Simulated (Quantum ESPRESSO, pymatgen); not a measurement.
**Which functional reproduces the cell of Ba2CoWO6?**

The experiment: a structure determination of Ba2CoWO6 (Journal of Applied Physics 38 1459 1967; from the Crystallography Open Database) gives coordinates of symmetry Fm-3m and, in the standard setting, a = 8.1030 Å; the temperature isn't stated. Of 1 other database entry left by a screen for date, conditions and known doubts (one for each paper, copies merged, outliers from papers on other subjects dropped), 1 agrees within 0.3 % on the edges; its volume differs by +0.2 %. The runs start from another database entry of the same phase, one of these (a = 8.1080 Å). The calculations give a static lattice, without the thermal and zero-point expansion that the measured cell holds, so a cell somewhat smaller than measured can be the better one. Measured, Ba2CoWO6 is antiferromagnetic below 14 K (arxiv:2408.08680), and the spin runs start from parallel moments. How near does each level of theory come, and at what cost?

Program: Quantum ESPRESSO 7.5. Level of theory: plane-wave DFT, scalar-relativistic, without spin-orbit coupling; levels PBEsol, LDA, PBEsol+U, rVV10, rev-vdW-DF2 and PBEsol-D3(BJ), program as each step says. Results are calculated unless marked as measured.

Report form: the programs' logs are mostly left out.

## Step 1: Set-up

It takes space group Fm-3m (No. 225, cubic). The conventional cell has a = 8.108 Å, b = 8.108 Å, c = 8.108 Å, α = 90.00°, β = 90.00°, γ = 90.00°. Nearest to Ba lie 12 O at 2.87 Å. Nearest to Co lie 6 O at 2.13 Å. Nearest to W lie 6 O at 1.93 Å. Nearest to O lie 1 W at 1.93 Å and 1 Co at 2.13 Å and 4 Ba at 2.87 Å. Farther neighbours and most contacts between anions are not listed.

## Step 2: PBEsol, the base run (Quantum ESPRESSO, GBRV 1.5 ultrasoft)

PBEsol is the base level; it sets the cell against which the other runs are read. The cutoff is 544 eV.

The input, pw.in:

```
&control
  calculation = 'vc-relax'
  pseudo_dir = './'
  outdir = './tmp'
  disk_io = 'none'
  tstress = .true.
  tprnfor = .true.
  forc_conv_thr = 3.89e-04
  etot_conv_thr = 1.0e-4
  nstep = 60
/
&system
  ibrav = 0
  nat = 10
  ntyp = 4
  ecutwfc = 40
  ecutrho = 240
  occupations = 'smearing'
  smearing = 'fd'
  degauss = 0.00367
  nspin = 2
  starting_magnetization(2) = 0.40
/
&electrons
  conv_thr = 5.0e-08
  mixing_beta = 0.4
  electron_maxstep = 120
/
&ions
/
&cell
  press_conv_thr = 0.15
/
ATOMIC_SPECIES
  Ba 137.327 ba_pbesol_v1.uspp.F.UPF
  Co 58.933 co_pbesol_v1.2.uspp.F.UPF
  W 183.840 w_pbesol_v1.2.uspp.F.UPF
  O 15.999 o_pbesol_v1.2.uspp.F.UPF
CELL_PARAMETERS angstrom
  0.00000000 4.05399500 4.05399500
  4.05399500 0.00000000 4.05399500
  4.05399500 4.05399500 0.00000000
ATOMIC_POSITIONS crystal
  Ba 0.25000000 0.25000000 0.25000000
  Ba 0.75000000 0.75000000 0.75000000
  Co 0.00000000 0.00000000 0.00000000
  W 0.50000000 0.50000000 0.50000000
  O 0.73750000 0.26250000 0.26250000
  O 0.26250000 0.73750000 0.26250000
  O 0.26250000 0.73750000 0.73750000
  O 0.73750000 0.26250000 0.73750000
  O 0.26250000 0.26250000 0.73750000
  O 0.73750000 0.73750000 0.26250000
K_POINTS automatic
  6 6 6 0 0 0
```

Started as:

```bash
> OMP_NUM_THREADS=1 mpirun -n 4 pw.x -nk 4 -in pw.in > pw.x.log
```

Wall time 4.1 min (4 MPI ranks of Arm Neoverse V2, shared host); peak memory 1 GiB.

Step by step:

```csv
step,energy less that of the first step (eV),largest force (eV/Å),volume (Å³)
1,0.0000,0.7083,133.25
2,-0.0616,0.3452,131.88
3,-0.0919,0.0142,129.24
4,-0.0921,0.0026,129.52
5,-0.0921,0.0001,129.50
6,-0.0794,0.0019,129.50
```

```csv
"conventional cell, symmetrised",before,after,change
a (Å),8.108,8.031,-0.9 %
b (Å),8.108,8.031,-0.9 %
c (Å),8.108,8.031,-0.9 %
volume (Å³/atom),13.33,12.95,-2.8 %
```

The atoms that moved most (Å, as changes of fractional coordinates times the final cell):

```csv
atom,dx,dy,dz,length
O6,0.000,-0.031,0.000,0.031
O5,-0.031,0.000,0.000,0.031
O9,0.000,0.000,-0.031,0.031
O8,0.000,0.031,0.000,0.031
O10,0.000,0.000,0.031,0.031
O7,0.031,0.000,0.000,0.031
```

The relaxed structure:

```cif
data_structure
_symmetry_space_group_name_H-M 'P 1'
_symmetry_Int_Tables_number 1
_cell_length_a 5.6788
_cell_length_b 5.6788
_cell_length_c 5.6788
_cell_angle_alpha 60.000
_cell_angle_beta 60.000
_cell_angle_gamma 60.000
_cell_volume 129.50
loop_
_atom_site_label
_atom_site_type_symbol
_atom_site_fract_x
_atom_site_fract_y
_atom_site_fract_z
_atom_site_occupancy
Ba1 Ba 0.25000 0.25000 0.25000 1
Ba2 Ba 0.75000 0.75000 0.75000 1
Co3 Co 0.00000 0.00000 0.00000 1
W4 W 0.50000 0.50000 0.50000 1
O5 O 0.74141 0.25859 0.25859 1
O6 O 0.25859 0.74141 0.25859 1
O7 O 0.25859 0.74141 0.74141 1
O8 O 0.74141 0.25859 0.74141 1
O9 O 0.25859 0.25859 0.74141 1
O10 O 0.74141 0.74141 0.25859 1
```

Quantum ESPRESSO ends a cell relaxation with one calculation on a basis chosen anew, whose energy isn't comparable with those of the walk. The program keeps the symmetry of the start, so no distortion to lower symmetry was tested.

Conventional cell: a = 8.0311 Å (-0.89 %); volume 12.950 Å³ an atom; total moment 3.00 μB a primitive cell.

PBEsol: volume error -2.6 %. Part of it may come from the ferromagnetic order that the start imposes.

## Step 3: LDA

LDA binds too strongly as a rule, so it should give a small cell.

pw.in: that of step 2 with these lines changed.

```diff
@@ -34,6 +34,6 @@
 ATOMIC_SPECIES
-  Ba 137.327 ba_pbesol_v1.uspp.F.UPF
-  Co 58.933 co_pbesol_v1.2.uspp.F.UPF
-  W 183.840 w_pbesol_v1.2.uspp.F.UPF
-  O 15.999 o_pbesol_v1.2.uspp.F.UPF
+  Ba 137.327 ba_lda_v1.uspp.F.UPF
+  Co 58.933 co_lda_v1.2.uspp.F.UPF
+  W 183.840 w_lda_v1.2.uspp.F.UPF
+  O 15.999 o_lda_v1.2.uspp.F.UPF
 CELL_PARAMETERS angstrom
```

Run time: 4.2 min. Hardware: 4 MPI ranks; peak memory 0.99 GiB; 17 min of CPU time.

Conventional cell: a = 7.9509 Å (-1.88 %); volume 12.566 Å³ an atom; total moment 3.00 μB a primitive cell.

LDA: volume error -5.5 %, against -2.6 % for PBEsol; the edges move by 1.00 % at most.

## Step 4: PBEsol+U (Co 3.3 eV)

A Hubbard U localises the open shell, which usually raises moments and volume.

pw.in: that of step 3 with these lines changed.

```diff
@@ -34,6 +34,6 @@
 ATOMIC_SPECIES
-  Ba 137.327 ba_lda_v1.uspp.F.UPF
-  Co 58.933 co_lda_v1.2.uspp.F.UPF
-  W 183.840 w_lda_v1.2.uspp.F.UPF
-  O 15.999 o_lda_v1.2.uspp.F.UPF
+  Ba 137.327 ba_pbesol_v1.uspp.F.UPF
+  Co 58.933 co_pbesol_v1.2.uspp.F.UPF
+  W 183.840 w_pbesol_v1.2.uspp.F.UPF
+  O 15.999 o_pbesol_v1.2.uspp.F.UPF
 CELL_PARAMETERS angstrom
@@ -55 +55,3 @@
   6 6 6 0 0 0
+HUBBARD ortho-atomic
+  U Co-3d 3.3
```

Run time: 4.9 min. Hardware: 4 MPI ranks; peak memory 1 GiB.

Conventional cell: a = 8.0567 Å (-0.57 %); volume 13.074 Å³ an atom; total moment 3.00 μB a primitive cell.

PBEsol+U (Co 3.3 eV): volume error -1.7 %, against -2.6 % for PBEsol; the edges move by 0.32 % at most.

## Step 5: rVV10

rVV10 joins a stiff exchange to a nonlocal correlation term; it runs on the PBE potentials.

pw.in: that of step 4 with these lines changed.

```diff
@@ -20,2 +20,3 @@
   degauss = 0.00367
+  input_dft = 'rvv10'
   nspin = 2
@@ -34,6 +35,6 @@
 ATOMIC_SPECIES
-  Ba 137.327 ba_pbesol_v1.uspp.F.UPF
-  Co 58.933 co_pbesol_v1.2.uspp.F.UPF
-  W 183.840 w_pbesol_v1.2.uspp.F.UPF
-  O 15.999 o_pbesol_v1.2.uspp.F.UPF
+  Ba 137.327 ba_pbe_v1.uspp.F.UPF
+  Co 58.933 co_pbe_v1.2.uspp.F.UPF
+  W 183.840 w_pbe_v1.2.uspp.F.UPF
+  O 15.999 o_pbe_v1.2.uspp.F.UPF
 CELL_PARAMETERS angstrom
@@ -55,3 +56 @@
   6 6 6 0 0 0
-HUBBARD ortho-atomic
-  U Co-3d 3.3
```

The job ended after 5.8 min (4 MPI ranks; peak memory 1.1 GiB).

Conventional cell: a = 8.1698 Å (+0.82 %); volume 13.632 Å³ an atom; total moment 3.00 μB a primitive cell.

rVV10: volume error +2.5 %, against -2.6 % for PBEsol; the edges move by 1.73 % at most.

## Step 6: rev-vdW-DF2

rev-vdW-DF2 pairs the second vdW-DF kernel with a softer exchange; it runs on the PBE potentials.

pw.in: that of step 5 with these lines changed.

```diff
@@ -20,3 +20,3 @@
   degauss = 0.00367
-  input_dft = 'rvv10'
+  input_dft = 'vdw-df2-b86r'
   nspin = 2
```

Wall time 5.5 min (4 MPI ranks); peak memory 1.1 GiB; 22 min of CPU time.

Conventional cell: a = 8.0927 Å (-0.13 %); volume 13.250 Å³ an atom; total moment 3.00 μB a primitive cell.

rev-vdW-DF2: volume error -0.4 %, against -2.6 % for PBEsol; the edges move by 0.77 % at most.

## Step 7: PBEsol (QE, PseudoDojo)

Quantum ESPRESSO runs PBEsol again with another set of potentials, PseudoDojo 0.4.1 norm-conserving, and a cutoff of 1143 eV that wasn't tested.

pw.in: that of step 6 with these lines changed.

```diff
@@ -15,4 +15,4 @@
   ntyp = 4
-  ecutwfc = 40
-  ecutrho = 240
+  ecutwfc = 84
+  ecutrho = 336
   occupations = 'smearing'
@@ -20,3 +20,2 @@
   degauss = 0.00367
-  input_dft = 'vdw-df2-b86r'
   nspin = 2
@@ -35,6 +34,6 @@
 ATOMIC_SPECIES
-  Ba 137.327 ba_pbe_v1.uspp.F.UPF
-  Co 58.933 co_pbe_v1.2.uspp.F.UPF
-  W 183.840 w_pbe_v1.2.uspp.F.UPF
-  O 15.999 o_pbe_v1.2.uspp.F.UPF
+  Ba 137.327 Ba.upf
+  Co 58.933 Co.upf
+  W 183.840 W.upf
+  O 15.999 O.upf
 CELL_PARAMETERS angstrom
```

Elapsed: 7 min, on 4 MPI ranks; peak memory 1.1 GiB.

Conventional cell: a = 8.0188 Å (-1.04 %); volume 12.890 Å³ an atom; total moment 3.00 μB a primitive cell.

PBEsol (QE, PseudoDojo): volume error -3.1 %, against -2.6 % for PBEsol; the edges move by 0.15 % at most.

## Step 8: PBEsol-D3(BJ)

Semilocal functionals miss long-range dispersion, so an attractive term is added, which should shrink the cell.

pw.in: that of step 7 with these lines changed.

```diff
@@ -15,4 +15,4 @@
   ntyp = 4
-  ecutwfc = 84
-  ecutrho = 336
+  ecutwfc = 40
+  ecutrho = 240
   occupations = 'smearing'
@@ -20,2 +20,5 @@
   degauss = 0.00367
+  vdw_corr = 'dft-d3'
+  dftd3_version = 4
+  dftd3_threebody = .false.
   nspin = 2
@@ -34,6 +37,6 @@
 ATOMIC_SPECIES
-  Ba 137.327 Ba.upf
-  Co 58.933 Co.upf
-  W 183.840 W.upf
-  O 15.999 O.upf
+  Ba 137.327 ba_pbesol_v1.uspp.F.UPF
+  Co 58.933 co_pbesol_v1.2.uspp.F.UPF
+  W 183.840 w_pbesol_v1.2.uspp.F.UPF
+  O 15.999 o_pbesol_v1.2.uspp.F.UPF
 CELL_PARAMETERS angstrom
```

The job ended after 4.1 min (4 MPI ranks; peak memory 1 GiB; 17 min of CPU time).

Conventional cell: a = 7.9787 Å (-1.53 %); volume 12.698 Å³ an atom; total moment 3.00 μB a primitive cell.

PBEsol-D3(BJ): volume error -4.5 %, against -2.6 % for PBEsol; the edges move by 0.65 % at most.

## Step 9: Side by side

```csv
run,Δa (%),ΔV (%),largest atom shift from the start (Å),wall time
PBEsol,-0.89,-2.6,0.031,4.1 min
LDA,-1.88,-5.5,0.040,4.2 min
PBEsol+U (Co 3.3 eV),-0.57,-1.7,0.021,4.9 min
rVV10,+0.82,+2.5,0.022,5.8 min
rev-vdW-DF2,-0.13,-0.4,0.026,5.5 min
"PBEsol (QE, PseudoDojo)",-1.04,-3.1,0.027,7 min
PBEsol-D3(BJ),-1.53,-4.5,0.038,4.1 min
```

Shifts are changes of fractional coordinates times the final cell. Quantum ESPRESSO times are on 4 MPI ranks of Arm Neoverse V2, shared host.

## Step 10: Outcome

```
measured volume                            : 13.301 Å³ an atom
range over the levels shown, base settings : -5.5 to +2.5 %
a, rev-vdW-DF2                             : 8.0927 Å (measured 8.1030 Å)
```

In words: Among the levels shown here at base settings, second runs of a level in another program or with other potentials apart, nearest the measured volume is rev-vdW-DF2 (-0.4 %) and furthest LDA (-5.5 %). Thermal and zero-point motion add to the measured volume, from a few tenths of a percent in stiff or open networks to a few percent in soft salts, soft metals and crystals of the lightest elements, and a static lattice lacks it, so the fair target lies somewhat below the measured value, by an amount that wasn't calculated. The other entries differ from the reference by up to 0.2 % in volume. The order among levels that lie close together is therefore not settled, and convergence was looked at for the base level at most. PBEsol adds 2.9 points of volume to LDA, and both lie below the measurement. Dispersion changes the volume by -1.9 points in PBEsol-D3(BJ). PBEsol (QE, PseudoDojo) lands -0.4 points from the PBEsol run with GBRV potentials; its own cutoff and mesh weren't tested. The U moves the volume by +0.9 points, the total moment from 3.00 to 3.00 μB and the absolute one from 3.26 to 3.22 μB; what a given U does depends on the projectors. Measured, Ba2CoWO6 is antiferromagnetic below 14 K (arxiv:2408.08680), so the room-temperature cell is that of the paramagnetic state. The ferromagnetic start is therefore the wrong order, and the errors mix the functional with it. No run shown here has spin-orbit coupling, which can matter for elements this heavy. Among the Quantum ESPRESSO levels shown, wall times run from 4.1 min (PBEsol) to 5.8 min (rVV10); they depend on the number of relaxation steps and on a shared host as well as on the functional. The series held 9 more runs that this account leaves out, of which 2 used unsound settings on purpose. A further level at base settings is among them, so «nearest», «furthest» and the ranges hold for the levels shown alone.

[Logs are printed without paths, hosts, clocks, repeated set-up lines and the standing remarks that a program may print on its own settings, such as how far it seeks lower states.]

[Hosts, paths, dates, database ids (printed as entryN), source tags and the programs' standing remarks are cut or masked in the printed files.]

[Quantum ESPRESSO's closing line is left out.]
